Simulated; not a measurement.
Consider Ga2Se3 (Cc).

It takes space group Cc (No. 9, monoclinic). Conventional cell: a = 6.660 Å, b = 11.650 Å, c = 6.660 Å, α = 90.00°, β = 108.12°, γ = 90.00°. Nearest to Ga lie 4 Se at 2.32 to 2.47 Å. Nearest to Ga lie 4 Se at 2.34 to 2.48 Å. Nearest to Se lie 3 Ga at 2.47 Å. Nearest to Se lie 3 Ga at 2.42 to 2.48 Å. Se has 2 Ga at 2.32 to 2.34 Å nearest. Farther neighbours and most contacts between anions are not listed.

```xyz
10
Lattice="3.3300 -5.8250 0.0000 3.3300 5.8250 0.0000 -2.0713 0.0000 6.3297" Properties=species:S:1:pos:R:3 pbc="T T T"
Ga    1.0651    2.9917    6.3088
Ga    2.1007   -2.9917    3.1440
Ga    3.3300   -0.9297    0.0000
Ga    2.2943    0.9297    3.1649
Se    2.1680   -2.9964    0.6792
Se    1.1324    2.9964    3.8440
Se    1.9813    0.9530    0.7064
Se    0.9456   -0.9530    3.8713
Se    5.5029   -0.9238    0.8659
Se    4.4672    0.9238    4.0308
```

The cell and positions come from the Crystallography Open Database and are kept as given unless a step says otherwise.

Gaps computed with an electronic-structure code without a self-energy: LDA 0.99 eV and PBE0 2.79 eV.

What gap should G0W0 on LDA give (4×4×2 mesh, 1024 empty bands, screening to 150 eV, PAW set soft_1 files)?

About 2.05 eV: on its mesh the run moves the gap from 0.98 eV by +1.06 eV. Among the scalar-relativistic levels given, PBE0 is nearest (+0.74 eV). Bands and cutoff are finite, so the gap is not at the basis limit. The miss can reach some tenths of an eV and take either sign; the mesh is an error of its own. The 4×4×2 mesh is coarse for this cell (its supercell is 13 Å along the shortest edge). The RPA ε∞ on it, from the LDA start, is 8.69, 9.21 and 11.66; such meshes misread the long-range screening, most where the gap is narrow. The many-body steps are scalar-relativistic: spin-orbit coupling is not in them.

What the underlying runs cost (Ga2Se3, 10 atoms, cutoff 420 eV), all on 1 × NVIDIA H100 80GB HBM3 (shared by up to 6 runs) with 3 threads of AMD EPYC 7R13 (Zen 3), shared host:

| run | level | k-mesh | empty bands | screening cutoff | frequencies | wall time |
| --- | --- | --- | --- | --- | --- | --- |
| SCF and bands | LDA | 4×4×4 | – | – | – | 8.1 s |
| G0W0 | LDA | 4×4×2 | 1024 | 150 eV | contour deformation | 2.2 min |
| SCF and bands | PBE0 | 4×4×2 | – | – | – | 41 s |

[Paths, hosts, dates, memory and timing lines, banners, echoed tables and standing remarks are left out of the program output.]

[Logs are printed without paths, hosts, clocks, repeated set-up lines and the standing remarks that a program may print on its own settings, such as how far it seeks lower states.]

[Runs of the session that timed out or met a known fault of the program may be left out.]

[Cells called generated may have been cut or substituted from an entry of the Crystallography Open Database or the Materials Project.]

[Hosts, paths, dates, database ids (printed as entryN), source tags and the programs' standing remarks are cut or masked in the printed files.]
